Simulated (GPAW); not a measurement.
## CsPbCl3 (Pm-3m): one start, several treatments of the self-energy

Aim: compare treatments of exchange, screening and correlation for the gap of CsPbCl3 (Pm-3m).

Program: GPAW 26.7.0. Level of theory: PBE and many-body steps on it, plane waves. Results are calculated unless marked as measured.

## Step 1: Starting point

It takes space group Pm-3m (No. 221, cubic). The conventional cell has a = 5.605 Å, b = 5.605 Å, c = 5.605 Å, α = 90.00°, β = 90.00°, γ = 90.00°. Cs has 12 Cl at 3.96 Å nearest. Nearest to Pb lie 6 Cl at 2.80 Å. Nearest to Cl lie 2 Pb at 2.80 Å and 4 Cs at 3.96 Å. Farther neighbours and most contacts between anions are not listed.

As a file:

```xyz
5
Lattice="5.6050 0.0000 0.0000 0.0000 5.6050 0.0000 0.0000 0.0000 5.6050" Properties=species:S:1:pos:R:3 pbc="T T T"
Cs    0.0000    0.0000    0.0000
Pb    2.8025    2.8025    2.8025
Cl    2.8025    2.8025    0.0000
Cl    0.0000    2.8025    2.8025
Cl    2.8025    0.0000    2.8025
```

The cell and positions come from the Crystallography Open Database and are kept as given unless a step says otherwise. Spin-orbit coupling is left out unless a step names it.

## Step 2: Empty states on the mesh, 4×4×4 mesh, 296 bands

This step: GPAW 26.7.0; DFT, PBE, plane waves, PAW.

The sums over transitions need many empty states on a uniform mesh; this step solves for them.

File run.py:

```python
import json
import numpy as np
from gpaw.mpi import world
from gpaw import GPAW

calc = GPAW('gs.gpw').fixed_density(kpts={'size': (4, 4, 4), 'gamma': True},
    parallel={'domain': 1, 'band': 1},
    txt='nscf.txt')
calc.diagonalize_full_hamiltonian(nbands=296)
calc.write('full.gpw', mode='all')
res = {}
kpts = calc.get_ibz_k_points()
res['kpts'] = kpts
res['eigenvalues'] = [calc.get_eigenvalues(kpt=k) for k in range(len(kpts))]
res['n_electrons'] = calc.get_number_of_electrons()

if world.rank == 0:
    with open('result.json', 'w') as f:
        json.dump(res, f, default=lambda x: x.tolist())
```

Started as:

```bash
$ mpirun -n 4 gpaw python run.py
```

Numbers of over 12 decimals in the logs are rounded to 6 here.

The log of the run:

```text
Diagonalizing LCAO Hamiltonian
Converting LCAO to pw mode
convergence criteria:
- Maximum integral of absolute [eigenst]ate change: 4e-08 eV^2 / valence electron
maximum number of iterations: 100

SCF iterations
|iter     |     time |      energy | eigst |  dens |
|iter:   1|  |             | +1.09 |       |
|iter:   2|  |             | +0.25 |       |
|iter:   3|  |             | -0.68 |       |
[...]
|iter:  15|  |             | -7.05 |       |
|iter:  16|  |             | -7.30 |       |
|iter:  17|  |             | -7.55c|       |
SCF steps: 17
  __  _  _
 | _ |_)|_||  |
 |__||  | ||/\| - 26.7.0

Input parameters:
  mode=PW(ecut=450.000000),
  convergence={'density': 1e-06, 'bands': -3},
  gpts=array([28, 28, 28]),
  kpts=MonkhorstPack(size=(4, 4, 4), gamma=True),
  maxiter=100,
  nbands=30,
  occupations=Occupations(name='fermi-dirac', width=0.001, fixmagmom=False),
  parallel={'domain': 1, 'band': 1},
  xc=XC(name='PBE')
Matrix size: 3811x3811
# Writing to full.gpw (mode='all')
  [... matrices ...]

timing:  # [seconds]
  Total: 85.578  # ━━━━━━━━━━━━━━━━━━━━━━━━━━━━━━━━━━━━━━━━━━━━━━━━━━━━━━━━━━
```

Wall time 96 s (4 MPI ranks of Intel Xeon 6975P-C (Granite Rapids), shared host); peak memory 5.3 GiB; 6.4 min of CPU time.

Numbers from this step:

```
gap                                                           : 1.868 eV
k of the valence top                                          : 0.5, 0.5, 0.5
k of the conduction bottom                                    : 0.5, 0.5, 0.5
least direct gap                                              : 1.868 eV
k points computed                                             : 10
lowest point of the top converged band, above the valence top : 71.0709 eV
```

On this mesh the gap is 1.868 eV.

## Step 3: G0W0, Godby-Needs plasmon pole

G0W0 replaces the xc potential by the self-energy, built once from these orbitals. Only a window of levels is corrected, while the sums run over the empty bands that the input names.

This step: G0W0 with a vertex from the rALDA kernel on PBE, plane waves, PAW.

File run.py:

```python
import json
import numpy as np
from gpaw.mpi import world
from gpaw.response.g0w0 import G0W0

gw = G0W0('full.gpw',
    filename='gw',
    kpts=[0, 9],
    bands=(20, 24),
    ecut=80,
    nbands=286,
    integrate_gamma='WS',
    ppa=True,
    xc='rALDA',
    fxc_mode=None,
    fxc_modes=['GWP', 'GWS', 'GWG'],
    do_GW_too=True)
gw.calculate()
res = {mode: {k: v for k, v in r.items() if k != 'sigma_eskwn'}
       for mode, r in gw.all_results.items()}

if world.rank == 0:
    with open('result.json', 'w') as f:
        json.dump(res, f, default=lambda x: x.tolist())
```

Started as:

```bash
$ mpirun -n 4 gpaw python run.py
```

The log of the run:

```text
Using integrator: PointIntegrator
FrequencyGridDescriptor(from 0.000+0.000j to 0.000+27.211j eV, 2 points)
Nonperiodic BCs:  [False False False]
Using integrator: PointIntegrator
FrequencyGridDescriptor(from 0.000+0.000j to 0.000+27.211j eV, 2 points)
Nonperiodic BCs:  [False False False]
  ___  _ _ _
 |   || | | |
 | | || | | |
 |__ ||_____|
 |___|

BZ k-points: Symmetries present (total): 48

  [... matrices ...]
64 k-points: 4 x 4 x 4 Monkhorst-Pack grid + [1/8,1/8,1/8]
10 k-points in the irreducible part of the Brillouin zone
       k-points in crystal coordinates                weights
   0:     0.00000000    0.00000000    0.00000000          1/64
   1:     0.25000000    0.00000000    0.00000000          6/64
   2:     0.25000000    0.25000000    0.00000000         12/64
   3:     0.25000000    0.25000000    0.25000000          8/64
   4:     0.50000000    0.00000000    0.00000000          3/64
   5:     0.50000000    0.25000000    0.00000000         12/64
   6:     0.50000000    0.25000000    0.25000000         12/64
   7:     0.50000000    0.50000000    0.00000000          3/64
   8:     0.50000000    0.50000000    0.25000000          6/64
   9:     0.50000000    0.50000000    0.50000000          1/64

Distributing spins, k-points and bands (1 x 2 x 4) over 4 processes
Number of blocks: 1

Quasi particle states:
k-points (IBZ indices): [0, 9]
Band range: (20, 24)
  [... matrices ...]
Computational parameters:
Plane wave cut-off: 80 eV
Number of bands: 286
Coulomb cutoff: None
Broadening: 0.1 eV

fxc modes: GW, GWG, GWP, GWS
Kernel: rALDA
Using Godby-Needs plasmon-pole approximation:
  Fitting energy: i*E0, E0 = 1.000 Hartree
Summing all q:

Calculating screened Coulomb potential
No Coulomb truncation
FrequencyGridDescriptor(from 0.000+0.000j to 0.000+27.211j eV, 2 points)
Removing empty qpoint cache files...

Calculating chi0 body with:
    Ground state adapter containing:
    Number of spins: 1
    Number of kpoints: 64
    Number of irreducible kpoints: 10
    Number of completely occupied states: 22
    Number of partially occupied states: 22
    Occupied states memory: 7.369140625 M / cpu

    Linear response parametrization:
    q_c: [0.0, 0.0, 0.0]
    Number of frequency points: 2
    Planewave cutoff: 80.0
    Number of bands: 286
    Number of planewaves: 257
    Broadening (eta): 1e-06
    comm.size: 4
    kncomm.size: 4
    blockcomm.size: 1

    Memory estimate of potentially large arrays:
        chi0_wGG: 2.015656 M / cpu
Integrating chi0 body.

Symmetries of q_c:
    Direct symmetries (Uq -> q): 48
    Indirect symmetries (TUq -> q): 0
In total 48 allowed symmetries.

  [... matrices ...]
10 groups of equivalent kpoints. 84.375% reduction.

Integral kind: response function
Integrating chi0 head and wings.

Symmetries of q_c:
    Direct symmetries (Uq -> q): 48
    Indirect symmetries (TUq -> q): 0
In total 48 allowed symmetries.

  [... matrices ...]
10 groups of equivalent kpoints. 84.375% reduction.

Integral kind: response function wings
Calculating rALDA kernel at 80.0 eV cutoff
q point 0 complete
q point 1 complete
q point 2 complete
q point 3 complete
q point 4 complete
q point 5 complete
q point 6 complete
q point 7 complete
q point 8 complete
q point 9 complete

Calculating chi0 body with:
    Ground state adapter containing:
    Number of spins: 1
[... the further q-points ...]

Results:
f:      Occupation numbers
eps:     KS-eigenvalues [eV]
vxc:     KS vxc [eV]
exx:     Exact exchange [eV]
sigma:   Self-energies [eV]
dsigma:  Self-energy derivatives
Z:       Renormalization factors
qp:      QP-energies [eV]

k-point 0 (0): (0.000, 0.000, 0.000)                GWP
band       f     eps     vxc     exx   sigma  dsigma       Z      qp
                                                                  GWP
  20   1.000   0.512 -16.244 -20.617   2.924  -0.288   0.776  -0.613
  21   1.000   0.512 -16.244 -20.617   2.924  -0.288   0.776  -0.613
  22   0.000   6.400  -7.392  -3.753  -3.370  -0.176   0.850   6.629
  23   0.000   7.332  -7.264  -3.491  -3.283  -0.173   0.852   7.749
                                                                  GWS
  20   1.000   0.512 -16.244 -20.617   3.071  -0.257   0.796  -0.524
  21   1.000   0.512 -16.244 -20.617   3.071  -0.257   0.796  -0.524
[...]
GWG
[...]
GW
[...]
k-point 1 (9): (0.500, 0.500, 0.500)                GWP
band       f     eps     vxc     exx   sigma  dsigma       Z      qp
                                                                  GWP
[...]
GWS
[...]
GWG
[...]
GW
[...]
21   1.000   3.094 -18.661 -20.206   1.090  -0.237   0.809   2.727
  22   0.000   4.962 -11.691  -7.935  -3.024  -0.201   0.832   5.571
  23   0.000   4.962 -11.691  -7.935  -3.024  -0.201   0.832   5.571
```

Wall time 25 min (4 MPI ranks); peak memory 8.4 GiB; 1.7 h of CPU time.

Numbers from this step:

- gap with the vertex in the polarisability: 2.737 eV
- gap with the vertex in the self-energy: 3.103 eV
- gap with the vertex in both: 3.024 eV
- G0W0 gap on the points computed: 2.844 eV
- least direct G0W0 gap on the computed points: 2.844 eV
- Z at the valence top: 0.8086
- Z at the conduction bottom: 0.8325
- starting gap on the mesh: 1.868 eV
- k of the valence top: 0.5, 0.5, 0.5
- k of the conduction bottom: 0.5, 0.5, 0.5

The gap on the mesh goes from 1.87 eV to 2.84 eV, a correction of +0.98 eV.

## Step 4: G0W0 with rALDA vertex

run.py: that of step 3 with these lines changed.

```diff
@@ -9,4 +9,4 @@
     bands=(20, 24),
-    ecut=80,
-    nbands=286,
+    ecut=48,
+    nbands=132,
     integrate_gamma='WS',
@@ -14,5 +14,3 @@
     xc='rALDA',
-    fxc_mode=None,
-    fxc_modes=['GWP', 'GWS', 'GWG'],
-    do_GW_too=True)
+    fxc_mode='GWG')
 gw.calculate()
```

Started as:

```bash
$ mpirun -n 4 gpaw python run.py
```

The log of the run:

```text
Using integrator: PointIntegrator
FrequencyGridDescriptor(from 0.000+0.000j to 0.000+27.211j eV, 2 points)
Nonperiodic BCs:  [False False False]
Using integrator: PointIntegrator
FrequencyGridDescriptor(from 0.000+0.000j to 0.000+27.211j eV, 2 points)
Nonperiodic BCs:  [False False False]
  ___  _ _ _
 |   || | | |
 | | || | | |
 |__ ||_____|
 |___|

BZ k-points: Symmetries present (total): 48

  [... matrices ...]
64 k-points: 4 x 4 x 4 Monkhorst-Pack grid + [1/8,1/8,1/8]
10 k-points in the irreducible part of the Brillouin zone
       k-points in crystal coordinates                weights
   0:     0.00000000    0.00000000    0.00000000          1/64
   1:     0.25000000    0.00000000    0.00000000          6/64
   2:     0.25000000    0.25000000    0.00000000         12/64
[...]
8:     0.50000000    0.50000000    0.25000000          6/64
   9:     0.50000000    0.50000000    0.50000000          1/64

Distributing spins, k-points and bands (1 x 2 x 4) over 4 processes
Number of blocks: 1

Quasi particle states:
k-points (IBZ indices): [0, 9]
Band range: (20, 24)
  [... matrices ...]
Computational parameters:
Plane wave cut-off: 48 eV
Number of bands: 132
Coulomb cutoff: None
Broadening: 0.1 eV

fxc modes: GWG
Kernel: rALDA
Using Godby-Needs plasmon-pole approximation:
  Fitting energy: i*E0, E0 = 1.000 Hartree
Summing all q:

Calculating screened Coulomb potential
No Coulomb truncation
FrequencyGridDescriptor(from 0.000+0.000j to 0.000+27.211j eV, 2 points)
Removing empty qpoint cache files...

Calculating chi0 body with:
    Ground state adapter containing:
    Number of spins: 1
    Number of kpoints: 64
    Number of irreducible kpoints: 10
    Number of completely occupied states: 22
    Number of partially occupied states: 22
[...]
Linear response parametrization:
    q_c: [0.0, 0.0, 0.0]
    Number of frequency points: 2
    Planewave cutoff: 48.0
    Number of bands: 132
    Number of planewaves: 147
    Broadening (eta): 1e-06
    comm.size: 4
    kncomm.size: 4
    blockcomm.size: 1

    Memory estimate of potentially large arrays:
        chi0_wGG: 0.659454 M / cpu
Integrating chi0 body.

Symmetries of q_c:
    Direct symmetries (Uq -> q): 48
    Indirect symmetries (TUq -> q): 0
In total 48 allowed symmetries.

  [... matrices ...]
10 groups of equivalent kpoints. 84.375% reduction.

Integral kind: response function
Integrating chi0 head and wings.

Symmetries of q_c:
    Direct symmetries (Uq -> q): 48
    Indirect symmetries (TUq -> q): 0
In total 48 allowed symmetries.

  [... matrices ...]
10 groups of equivalent kpoints. 84.375% reduction.

Integral kind: response function wings
Calculating rALDA kernel at 48.0 eV cutoff
q point 0 complete
q point 1 complete
q point 2 complete
[...]
q point 8 complete
q point 9 complete

Calculating chi0 body with:
    Ground state adapter containing:
    Number of spins: 1
[... the further q-points ...]

Results:
f:      Occupation numbers
eps:     KS-eigenvalues [eV]
vxc:     KS vxc [eV]
exx:     Exact exchange [eV]
sigma:   Self-energies [eV]
dsigma:  Self-energy derivatives
Z:       Renormalization factors
qp:      QP-energies [eV]

k-point 0 (0): (0.000, 0.000, 0.000)                GWG
band       f     eps     vxc     exx   sigma  dsigma       Z      qp
                                                                  GWG
  20   1.000   0.512 -16.244 -20.617   3.306  -0.265   0.790  -0.332
  21   1.000   0.512 -16.244 -20.617   3.306  -0.265   0.790  -0.332
  22   0.000   6.400  -7.392  -3.753  -2.702  -0.147   0.872   7.217
[...]
k-point 1 (9): (0.500, 0.500, 0.500)                GWG
band       f     eps     vxc     exx   sigma  dsigma       Z      qp
                                                                  GWG
[...]
22   0.000   4.962 -11.691  -7.935  -2.507  -0.186   0.843   6.015
  23   0.000   4.962 -11.691  -7.935  -2.507  -0.186   0.843   6.015
```

The job ended after 5.2 min (4 MPI ranks; peak memory 4.6 GiB).

Numbers from this step:

```
quasiparticle gap on the points computed              : 2.875 eV
least direct quasiparticle gap on the computed points : 2.875 eV
Z at the valence top                                  : 0.8178
Z at the conduction bottom                            : 0.8434
starting gap on the mesh                              : 1.868 eV
k of the valence top                                  : 0.5, 0.5, 0.5
k of the conduction bottom                            : 0.5, 0.5, 0.5
```

Against G0W0 in GPAW (4×4×4 mesh, 286 bands, screening to 80 eV, Godby-Needs plasmon pole), the gap moves by +0.031 eV.

## Step 5: Side by side

Times are wall times on 4 MPI ranks of Intel Xeon 6975P-C (Granite Rapids), shared host, good to a factor of about two.

| run | mesh | bands | screening cutoff (eV) | DFT gap (eV) | gap on the mesh (eV) | direct (eV) | time |
| --- | --- | --- | --- | --- | --- | --- | --- |
| G0W0, Godby-Needs plasmon pole | 4×4×4 | 286 | 80 | 1.868 | 2.844 | 2.844 | 25 min |
| G0W0 with rALDA vertex | 4×4×4 | 132 | 48 | 1.868 | 2.875 | 2.875 | 5.2 min |

## Step 6: Results

| Quantity | Value |
| --- | --- |
| G0W0, Godby-Needs plasmon pole | 2.844 eV |
| G0W0 with rALDA vertex | 2.875 eV |
| known limits | not at the basis limit; no spin-orbit coupling |

**Reading.** G0W0 with rALDA vertex: +0.031 eV against G0W0, Godby-Needs plasmon pole, at other bands or cutoff, so not like for like. With the rALDA kernel as a vertex the gap is 2.74 eV (in the polarisability), 3.10 eV (in the self-energy) and 3.02 eV (in both), against 2.84 eV without. Bands and cutoff are finite, so the gap is not at the basis limit. The miss can reach some tenths of an eV and take either sign; the mesh is an error of its own. These stock PAW sets were not made for GW. In the G0W0 runs levels were corrected at 2 k points alone, so a gap called «on the mesh» is the least over those, and an edge elsewhere would be missed. Where an edge is built on 6p states of lead, bismuth or thallium, scalar-relativistic gaps usually stand too wide, by a few tenths to over one eV. This is the ideal cubic cell; many perovskites, halides above all, are cubic only on average, and local tilts or off-centring can widen the gap. The many-body steps are scalar-relativistic: spin-orbit coupling is not in them.

[Paths, hosts, dates, memory and timing lines, banners, echoed tables and standing remarks are left out of the program output.]

[Logs are printed without paths, hosts, clocks, repeated set-up lines and the standing remarks that a program may print on its own settings, such as how far it seeks lower states.]

[Runs of the session that timed out or met a known fault of the program may be left out.]

[Hosts, paths, dates, database ids (printed as entryN), source tags and the programs' standing remarks are cut or masked in the printed files.]
